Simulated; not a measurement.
# A ladder of settings on Pnnm (COD entry) AlH3, size series (48 atoms), part 2 of 2

One fixed geometry of Pnnm (COD entry) AlH3, size series (48 atoms) is solved on a ladder of settings. A setting counts as converged where the r.m.s. difference of forces stays under 1 % of the r.m.s. force.

Kohn-Sham DFT, PBE, PAW (set soft_2), plane waves.

The cell: 12 Al and 36 H. The cell is under 6 Å thick along one periodic direction.

So far. Step 3 (Γ point alone): Forces differ from the reference by 136 meV/Å r.m.s., 37 % of their size, far over a tolerance of 1 %; the energy by -53 meV/atom, the pressure by -0.64 GPa and the gap by +0.14 eV. The setting is coarser than the default on purpose. Step 4 (Spin polarised): Forces differ from the reference by 0.034 meV/Å r.m.s., 0.0091 % of their size. The run ended on the unpolarised solution; from a start without moments that doesn't show that none is preferred.

**5. Cutoff 350 eV**

The basis is cut, and this run measures the price in accuracy. It goes from 420 to 350 eV.

Input file input.yaml:

```yaml
crystal:
  lattice:
    - [10.7612, 0.0, 0.0]
    - [0.0, 7.3555, 0.0]
    - [0.0, 0.0, 5.7751]
  atoms:
    [... the 48 atom lines of step 2 ...]
kpoints:
  mp_grid: { grid: [1, 1, 2] }
hamiltonian:
  xc: pbe
scf:
  occupations: { method: fermi_dirac, width: 0.025 }
output:
  forces: true
  stress: true
  populations: intrinsic
  dos:
    method: { smearing: { sigma: 0.1 } }
    de: 0.1
    projected: { site_lists: { Al: [Al], H: [H] } }
  eigenvalues: true
basis:
  ecutwfc: "350 eV"
```

Command:

```bash
$ dft run input.yaml --threads 4 --pin off --max-ram 8192MiB --backend cpu --events-out ev --progress --plain --runs-dir out
```

Numbers of over 12 decimals in the logs are rounded to 6 here.

What it wrote:

```text
Warning: basis.ecutwfc = 350 eV is below the records' recommended 420 eV, and the density's cutoff is lower with it unless basis.ecutrho_ratio is high enough to keep the records' density cutoff: compare with a run at a higher cutoff
[...]
Crystal: 48 atoms, lattice volume = 457.122 Å³
Basis set: ecut = 350 eV, 6783 PW (Γ), exchange–correlation on 144×90×72 points (8 copies of the dense FFT grid, shifted against one another)
Bands: 84, of which v1, the nominal top of the filled ones, is band 36 counted from 1 (35 counted from 0)
Symmetry: 16 space group operations
[...]
k-points: 2
[...]
SCF iter   1: F=—  HF=-7018.731331 eV  |F-HF|=—  |Δ(HF+E_count)|=         —  Δρ=3.95e-3  dr2=1.12e-1  ethr=1.77e-3  ⟨swp⟩=6.0  Hψ=838  notcnv=0  defer=38
[...]
SCF iter   5: F=—  HF=-7018.706462 eV  |F-HF|=—  |Δ(HF+E_count)|=   1.76e-4  Δρ=1.84e-5  dr2=1.99e-6  ethr=3.61e-8  ⟨swp⟩=2.0  Hψ=157  notcnv=0  defer=83
SCF iter   6: F=-7018.706465 eV  HF=-7018.706465 eV  |F-HF|=7.32e-9  |Δ(HF+E_count)|=   2.55e-6  Δρ=3.68e-6  dr2=7.74e-8  ethr=1.39e-10  ⟨swp⟩=15.0  Hψ=1333  notcnv=0
SCF 1 converged in 6 iterations: F = -7018.706465 eV  dr2 = 7.74e-8
[...]
SCF converged after 6 iterations
Free energy (F): -7018.706465 eV
[...]
Internal energy: -7018.706465 eV  (E = F + TS)
E sigma→0 (E₀):  -7018.706465 eV
Fermi energy:    2.404947 eV
[...]
Σ components = -7018.706465   (vs F -7018.706465, Δ=0.00e0)
--- Forces (eV/Å), atoms counted from 1 ---
  atom   1  Al    -0.00000000     0.00000000     0.00000000
  atom   2  Al     0.00000000     0.00000000     0.00000000
  atom   3  Al    -0.57945881    -0.03476732    -0.00000000
  atom   4  Al     0.57945881     0.03476732     0.00000000
[...]
atom  48  H      0.13372251    -0.78082991     0.00000000
  max |Σ_I F_I| component: 5.55e-16 eV/Å
--- Stress (GPa, compression-positive) ---
       -0.675840      -0.000000       0.000000
        0.000000       3.284110       0.000000
        0.000000       0.000000      -1.834507
  P = ⅓ Tr σ = 0.2579 GPa (2.579 kbar)
--- Band table (eV) ---
[...]
--- intrinsic populations: 48 sites ---
  site symbol       q [e]
     0     Al      2.2975
     1     Al      2.2975
     2     Al      2.3190
[...]
47      H      1.2716
  spilling = 0.000000 (of n_electrons = 72.000000)
```

The job ended after 1.6 s (4 threads of Arm Neoverse V1, shared host; peak memory 0.57 GiB).

The program notes that the cutoff lies under the one recommended for these potentials.

Forces differ from the reference by 1.3 meV/Å r.m.s., 0.36 % of their size, within a tolerance of 1 %; the energy by +6.9 meV/atom.

**6. Accuracy high**

The program's preset is set to high. The cutoff stays at 420 eV, so this doesn't test the plane-wave basis.

input.yaml, the sections that differ from step 5:

```yaml
output:
  forces: true
  stress: true
  populations: true
  dos:
    method: { smearing: { sigma: 0.08 } }
    de: 0.1
    projected: { site_lists: { Al: [Al], H: [H] } }
  eigenvalues: true
accuracy: high
# crystal, kpoints, hamiltonian, scf: as in step 5
# basis: removed
```

What it wrote:

```text
[...]
Crystal: 48 atoms, lattice volume = 457.122 Å³
Basis set: ecut = 420 eV, 8933 PW (Γ), exchange–correlation on 162×120×90 points (8 copies of the dense FFT grid, shifted against one another)
Bands: 84, of which v1, the nominal top of the filled ones, is band 36 counted from 1 (35 counted from 0)
Symmetry: 16 space group operations
[...]
k-points: 2
[...]
SCF iter   1: F=—  HF=-7019.067849 eV  |F-HF|=—  |Δ(HF+E_count)|=         —  Δρ=3.84e-3  dr2=1.14e-1  ethr=1.77e-3  ⟨swp⟩=6.0  Hψ=844  notcnv=0  defer=38
[...]
SCF iter   7: F=—  HF=-7019.035586 eV  |F-HF|=—  |Δ(HF+E_count)|=   8.34e-8  Δρ=3.58e-7  dr2=6.20e-10  ethr=4.98e-11  ⟨swp⟩=2.0  Hψ=155  notcnv=0
SCF iter   8: F=-7019.035586 eV  HF=-7019.035586 eV  |F-HF|=3.27e-11  |Δ(HF+E_count)|=   1.63e-9  Δρ=5.73e-8  dr2=1.66e-11  ethr=1.00e-12  ⟨swp⟩=5.0  Hψ=521  notcnv=0
SCF 1 converged in 8 iterations: F = -7019.035586 eV  dr2 = 1.66e-11
[...]
SCF converged after 8 iterations
Free energy (F): -7019.035586 eV
[...]
Internal energy: -7019.035586 eV  (E = F + TS)
E sigma→0 (E₀):  -7019.035586 eV
Fermi energy:    2.402959 eV
[...]
Σ components = -7019.035586   (vs F -7019.035586, Δ=0.00e0)
--- Forces (eV/Å), atoms counted from 1 ---
  atom   1  Al    -0.00000000     0.00000000     0.00000000
  atom   2  Al    -0.00000000     0.00000000     0.00000000
  atom   3  Al    -0.57724990    -0.03748221    -0.00000000
  atom   4  Al     0.57724990     0.03748221     0.00000000
[...]
atom  48  H      0.13373157    -0.78281350    -0.00000000
  max |Σ_I F_I| component: 2.22e-16 eV/Å
--- Stress (GPa, compression-positive) ---
       -0.701645       0.000000       0.000000
       -0.000000       3.320163       0.000000
        0.000000       0.000000      -1.846635
  P = ⅓ Tr σ = 0.2573 GPa (2.573 kbar)
--- Band table (eV) ---
[...]
--- Löwdin populations: 48 sites ---
  site symbol       q [e]
     0     Al      2.2712
     1     Al      2.2712
     2     Al      2.2891
[...]
47      H      1.2589
  spilling = 0.012287 (of n_electrons = 72.000000)
```

Run time: 2.2 s. Hardware: 4 threads; peak memory 0.73 GiB; 8.2 s of CPU time.

Forces differ from the reference by 0.02 meV/Å r.m.s., 0.0054 % of their size, well within a tolerance of 1 %.

**7. With hamiltonian.xc = "revpbe"**

This functional strengthens the gradient correction of exchange, which tends to weaken binding against PBE. Changed here: hamiltonian.xc = "revpbe".

This step: Kohn-Sham DFT, revPBE, PAW (set soft_2), plane waves.

input.yaml, the sections that differ from step 6:

```yaml
hamiltonian:
  xc: revpbe
output:
  forces: true
  stress: true
  populations: true
  dos:
    method: { smearing: { sigma: 0.1 } }
    de: 0.1
    projected: { site_lists: { Al: [Al], H: [H] } }
  eigenvalues: true
# crystal, kpoints, scf: as in step 6
# accuracy: removed
```

What it wrote:

```text
[...]
Crystal: 48 atoms, lattice volume = 457.122 Å³
Basis set: ecut = 420 eV, 8933 PW (Γ), exchange–correlation on 144×100×80 points (8 copies of the dense FFT grid, shifted against one another)
Bands: 84, of which v1, the nominal top of the filled ones, is band 36 counted from 1 (35 counted from 0)
Symmetry: 16 space group operations
[...]
k-points: 2
[...]
SCF iter   1: F=—  HF=-7046.854397 eV  |F-HF|=—  |Δ(HF+E_count)|=         —  Δρ=5.55e-3  dr2=1.62e-1  ethr=1.77e-3  ⟨swp⟩=6.0  Hψ=838  notcnv=0  defer=38
[...]
SCF iter   5: F=—  HF=-7046.811998 eV  |F-HF|=—  |Δ(HF+E_count)|=   1.24e-5  Δρ=1.81e-5  dr2=1.78e-6  ethr=7.43e-8  ⟨swp⟩=2.0  Hψ=157  notcnv=0  defer=83
SCF iter   6: F=-7046.812005 eV  HF=-7046.812005 eV  |F-HF|=2.17e-7  |Δ(HF+E_count)|=   6.83e-6  Δρ=4.09e-6  dr2=8.64e-8  ethr=1.39e-10  ⟨swp⟩=18.0  Hψ=1388  notcnv=0
SCF 1 converged in 6 iterations: F = -7046.812005 eV  dr2 = 8.64e-8
[...]
SCF converged after 6 iterations
Free energy (F): -7046.812005 eV
[...]
Internal energy: -7046.812005 eV  (E = F + TS)
E sigma→0 (E₀):  -7046.812005 eV
Fermi energy:    2.495583 eV
[...]
Σ components = -7046.812005   (vs F -7046.812005, Δ=0.00e0)
--- Forces (eV/Å), atoms counted from 1 ---
  atom   1  Al     0.00000000    -0.00000000     0.00000000
  atom   2  Al    -0.00000000    -0.00000000     0.00000000
  atom   3  Al    -0.59543127    -0.03702984     0.00000000
  atom   4  Al     0.59543127     0.03702984    -0.00000000
[...]
atom  48  H      0.14396561    -0.78869692     0.00000000
  max |Σ_I F_I| component: 2.22e-16 eV/Å
--- Stress (GPa, compression-positive) ---
        0.340607      -0.000000       0.000000
       -0.000000       4.532110       0.000000
        0.000000       0.000000      -0.840221
  P = ⅓ Tr σ = 1.3442 GPa (13.442 kbar)
--- Band table (eV) ---
[...]
--- Löwdin populations: 48 sites ---
  site symbol       q [e]
     0     Al      2.2424
     1     Al      2.2424
     2     Al      2.2599
[...]
47      H      1.2687
  spilling = 0.012637 (of n_electrons = 72.000000)
```

Run time: 2 s. Hardware: 4 threads; peak memory 0.67 GiB.

Forces differ from the reference by 6.0 meV/Å r.m.s., 1.6 % of their size; the pressure by +1.1 GPa and the gap by +0.12 eV.

**8. All settings compared**

Differences are against the plane-wave reference (Kohn-Sham DFT, PBE, PAW (set soft_2), plane waves), whose r.m.s. force component is 0.367 eV/Å. Energies are set beside the reference only for runs with its functional, potentials and electron count. The program adds a Pulay correction for the finite basis to its stress, so pressure follows the cutoff otherwise than in a code without one. Times are for 4 threads of Arm Neoverse V1, shared host. The reference's time includes grids, which some other runs skip.

```csv
run,"Δ force, r.m.s. (meV/Å)",share of r.m.s. force (%),Δ energy (meV/atom),Δ pressure (GPa),Δ gap (eV),cycles,time,host memory (GiB)
reference,-,-,-,-,-,6,2 s,0.67
Γ point alone,136,37.1,-52.5,-0.638,0.140,6,1.3 s,0.43
spin polarised §,0.034,0.0091,0,1.0e-4,0,9,2.7 s,0.88
cutoff 350 eV,1.31,0.356,6.86,6.0e-4,-0.0018,6,1.6 s,0.57
accuracy high,0.02,0.0054,0,0,0,8,2.2 s,0.73
hamiltonian.xc = "revpbe",6.00,1.63,-,1.09,0.122,6,2 s,0.67
```

§ No starting moments were typed, so this run doesn't test for magnetism.

**9. What the reference run shows**

With the settings judged, the reference run is read for its physics.

Length of the force by element:

```csv
element,coordination,atoms,mean length of the force (eV/Å),spread,least,most
Al,all,12,0.386,0.273,0,0.579
H,all,36,0.641,0.232,0,0.794
```

Löwdin charges by element (they lack the spilled electrons, 0.018 e an atom on average):

```csv
element,coordination,atoms,mean charge (e),spread,least,most
Al,all,12,0.717,0.0084,0.711,0.729
H,all,36,-0.214,0.0334,-0.267,-0.189
```

States in the cell by windows of 1 eV, zero at the Fermi level; the larger projections on atomic orbitals stand beside the total:

```csv
from (eV),to (eV),total,H s,Al p,Al s
-11,-10,1.0,0.6,0.0,0.4
-10,-9,5.4,2.6,0.9,1.8
-9,-8,3.6,1.7,0.9,1.0
-8,-7,5.8,2.9,1.3,1.5
-7,-6,6.6,3.5,1.5,1.6
-6,-5,14.7,7.7,6.2,0.6
-5,-4,8.9,5.0,3.6,0.2
-4,-3,10.8,7.5,2.9,0.3
-3,-2,11.2,8.6,2.1,0.3
-2,-1,4.0,3.8,0.1,0.0
-1,1,0.0,0.0,0.0,0.0
1,2,4.0,0.3,1.2,2.3
2,3,3.5,0.7,1.2,1.5
3,4,16.2,2.2,5.7,3.6
4,5,15.2,1.6,8.9,1.7
```

The curve was stored every 0.100 eV, coarse against its broadening of 0.08 eV, so these counts are rough.

The levels nearest the highest filled one (over half full), pooled over k-points and spins:

```csv
level less the highest filled one (eV),occupation
-0.624,2
-0.623,2
-0.102,2
-0.102,2
0,2
0,2
3.24,0
3.40,0
3.40,0
3.44,0
3.78,0
3.78,0
```

Electrostatic potential energy in the ab plane at fractional z = 0.000, with atoms of Al and H within 0.2 Å of it. With pseudopotentials it is smooth inside the atoms' cores, unlike the true potential.

Ten even steps from '_' (-29 eV) to '@' (6 eV), each cell a mean:
```
##====**====**--==%%##++++**####====**====**--==%%##++++**##
**==**##++==##%%@@@@@@%%##--==**==**##++==##%%@@@@@@%%##--==
##====++====##@@@@@@@@@@##__..##====++====##@@@@@@@@@@##__..
%%**======**%%@@@@@@@@@@%%****%%**======**%%@@@@@@@@@@%%****
@@%%######::==%%@@@@@@@@@@@@@@@@%%######::==%%@@@@@@@@@@@@@@
@@@@@@@@##__..##@@@@@@@@@@@@@@@@@@@@@@##__..##@@@@@@@@@@@@@@
@@@@@@@@@@****##%%%%@@@@@@@@@@@@@@@@@@@@****##%%%%@@@@@@@@@@
@@@@@@@@@@##++====**%%@@@@@@@@@@@@@@@@@@##++====**%%@@@@@@@@
@@@@@@@@%%++========##%%@@@@@@@@@@@@@@%%++========##%%@@@@@@
@@@@@@@@%%====##**--**%%@@@@@@@@@@@@@@%%====##**--**%%@@@@@@
@@@@@@@@%%++==**++--**%%@@@@@@@@@@@@@@%%++==**++--**%%@@@@@@
@@@@@@@@%%**======++##@@@@@@@@@@@@@@@@%%**======++##@@@@@@@@
@@@@@@@@@@%%##****##%%@@@@@@@@@@@@@@@@@@%%##****##%%@@@@@@@@
@@@@@@@@@@@@@@%%**..++@@@@@@@@@@@@@@@@@@@@@@%%**..++@@@@@@@@
@@@@@@@@@@@@@@@@**__--%%%%%%@@@@@@@@@@@@@@@@@@**__--%%%%%%@@
%%%%@@@@@@@@@@@@%%****++++**%%%%%%@@@@@@@@@@@@%%****++++**%%
**..==@@@@@@@@@@@@##========****..==@@@@@@@@@@@@##========**
++__--%%@@@@@@@@%%**==****==++++__--%%@@@@@@@@%%**==****==++
##****####%%%%****++==****==++##****####%%%%****++==****==++
##**======**++__..**========**##**======**++__..**========**
```
Columns run along a (10.8 Å; values clipped at the 3rd and 97th percentile), rows up along b (7.4 Å). Atoms in or near the plane, at fractional coordinates: Al at (0.25, 0.50), Al at (0.39, 0.08), Al at (0.11, 0.92), H at (0.25, 0.00), H at (0.05, 0.13), H at (0.45, 0.87), H at (0.31, 0.28), H at (0.19, 0.72), Al at (0.75, 0.50), Al at (0.89, 0.08), Al at (0.61, 0.92), H at (0.75, 0.00), H at (0.55, 0.13), H at (0.95, 0.87) and more.

Valence density in the ab plane at fractional z = 0.000, with atoms of Al and H within 0.2 Å of it. It is the smooth field of the valence electrons, not physical close to the nuclei.

Ten even steps from '0' (0.0 e/Å³) to '9' (1.6 e/Å³), each cell a mean:
```
210001365211233210001365211233
310001121001366310001121001366
310001100000388310001100000388
110122210000133110122210000133
000136510000000000136510000000
000139720000000000139720000000
000014320000000000014320000000
000001110000000000001110000000
000001000010000000001000010000
000000000010000000000000010000
000001000000000000001000000000
000001001110000000001001110000
000000012220000000000012220000
000000013741000000000013741000
000000013962000000000013962000
111000002432101111000002432101
474100001111011474100001111011
596100011100002596100011100002
343111233210002343111233210002
221111497310011221111497310011
```
Columns run along a (10.8 Å), rows up along b (7.4 Å). Atoms in or near the plane, at fractional coordinates: Al at (0.25, 0.50), Al at (0.39, 0.08), Al at (0.11, 0.92), H at (0.25, 0.00), H at (0.05, 0.13), H at (0.45, 0.87), H at (0.31, 0.28), H at (0.19, 0.72), Al at (0.75, 0.50), Al at (0.89, 0.08), Al at (0.61, 0.92), H at (0.75, 0.00), H at (0.55, 0.13), H at (0.95, 0.87) and more.

Mean Löwdin charges: Al +0.72, H -0.21 e (they miss 1.2 % of the electrons, so they add up to more than the cell's charge). The largest share in the top eV of filled states is H s (86 % of the projected weight), and in the lowest eV of empty states Al s (56 % of the projected weight).

**10. Distances and neighbours**

Bonds and neighbours are counted at the geometry of the runs.

Density 1.31 g/cm³, 9.523 Å³ an atom.

g(r), total and by pair (bins of 0.2 Å):

```csv
r (Å),total,H-H,H-Al,Al-Al
1.60,1.35,0.00,3.60,0.00
1.80,2.43,0.00,6.50,0.00
2.00,0.00,0.00,0.00,0.00
2.20,0.67,1.19,0.00,0.00
2.40,1.94,3.46,0.00,0.00
2.60,1.25,2.06,0.00,1.47
2.80,0.33,0.58,0.00,0.00
3.00,0.83,0.99,0.71,0.00
3.20,0.49,0.00,0.65,4.01
3.40,0.60,0.40,0.56,2.64
3.60,1.12,0.81,1.77,0.00
3.80,2.03,1.72,2.82,0.00
4.00,1.43,1.41,1.71,0.00
4.20,0.46,0.31,0.76,0.00
4.40,0.80,1.19,0.35,0.00
4.60,1.41,1.78,0.31,4.71
4.80,0.89,0.53,1.58,0.00
5.00,0.46,0.54,0.27,0.83
5.20,1.19,1.44,0.75,1.51
5.40,1.26,1.50,0.71,2.45
5.60,0.66,0.46,1.08,0.00
5.80,1.15,1.07,1.20,1.51
6.00,1.29,0.62,2.52,0.00
6.20,1.08,1.56,0.53,0.00
6.40,0.83,0.82,0.74,1.51
6.60,0.87,1.06,0.62,0.69
6.80,1.00,0.68,1.30,1.98
7.00,1.17,1.21,1.30,0.00
```

Bonds by pair of elements; cutoffs follow the first minimum of g(r), held within bounds set by covalent radii, and pairs that aren't listed don't count as bonded:

```csv
pair A-B,cutoff (Å),bonds,mean length (Å),spread (Å),shortest (Å),B about A,A about B
H-Al,2.17,72,1.74,0.053,1.67,2,6
```

How many atoms have how many bonded neighbours:

```csv
element,mean,2,6
Al,6,0,12
H,2,36,0
```

Counting bonds as in the table, all Al atoms have 6 and all H atoms have 2 bonded neighbours.

A closer look about H21, which bears the longest force: 10 atoms, nearest first, numbered in the order of the input, with positions taken from that point.

```csv
atom,x,y,z,distance (Å),bonds,Löwdin charge (e),Fx,Fy,Fz (eV/Å)
H21,0.00,0.00,0.00,0.00,2,-0.26,0.13,0.78,0.00
Al3,0.87,-1.42,0.00,1.66,6,0.71,-0.58,-0.04,0.00
Al2,-0.67,1.64,0.00,1.77,6,0.73,0.00,0.00,0.00
H8,-0.67,-2.04,0.00,2.15,2,-0.27,0.00,0.00,0.00
H9,0.74,-1.47,1.78,2.43,2,-0.19,0.58,-0.14,-0.31
H14,0.74,-1.47,-1.78,2.43,2,-0.19,0.58,-0.14,0.31
H12,-1.95,1.07,1.10,2.48,2,-0.19,0.58,0.14,0.31
H15,-1.95,1.07,-1.10,2.48,2,-0.19,0.58,0.14,-0.31
H11,0.61,2.21,1.10,2.54,2,-0.19,-0.58,-0.14,0.31
H16,0.61,2.21,-1.10,2.54,2,-0.19,-0.58,-0.14,-0.31
```

The column of bonds counts only the pairs H-Al within 2.17 Å; other neighbours, such as metal atoms beside each other in a compound, aren't counted, and periodic images can show an atom twice.

**11. Outcome**

```yaml
free_energy_per_atom: -146.2299 eV/atom
density: 1.308 g/cm³
pressure: 0.2573 GPa
r_m_s_force_component: 0.3672 eV/Å
spacing_of_highest_filled_and_lowest_empty_level: 3.243 eV
wall_time_of_the_6_dft_runs: 12 s
```

What this shows: Tightening the reference moves its forces by 0.0054 % with the preset high at the same cutoff, within the tolerance. No finished run tests a higher cutoff or a denser k-mesh on its own, so convergence there is open. Of the other numerical variants, cutoff 350 eV (0.36 %) stays within 1 % of the reference; Γ point alone (37 %) lies over 1 %.

The highest filled and lowest empty levels differ by 3.24 eV on the run's k-points; the mesh holds the band edges only if they fold onto it, so the gap at this level can be narrower or closed, while semilocal functionals tend to narrow gaps against experiment. Counting bonds as in the table, all Al atoms have 6 and all H atoms have 2 bonded neighbours.

**Limits.** In the spin-polarised runs the search for a state of lower energy was switched off. The geometry starts from published positions and isn't relaxed at this level: its force components are 0.37 eV/Å r.m.s. The stress is far from hydrostatic: its diagonal is -0.7, 3.3, -1.8 GPa, compression counted positive.

[Logs are printed without paths, hosts, clocks, repeated set-up lines and the standing remarks that a program may print on its own settings, such as how far it seeks lower states.]

[Hosts, paths, dates, database ids (printed as entryN), source tags and the programs' standing remarks are cut or masked in the printed files.]
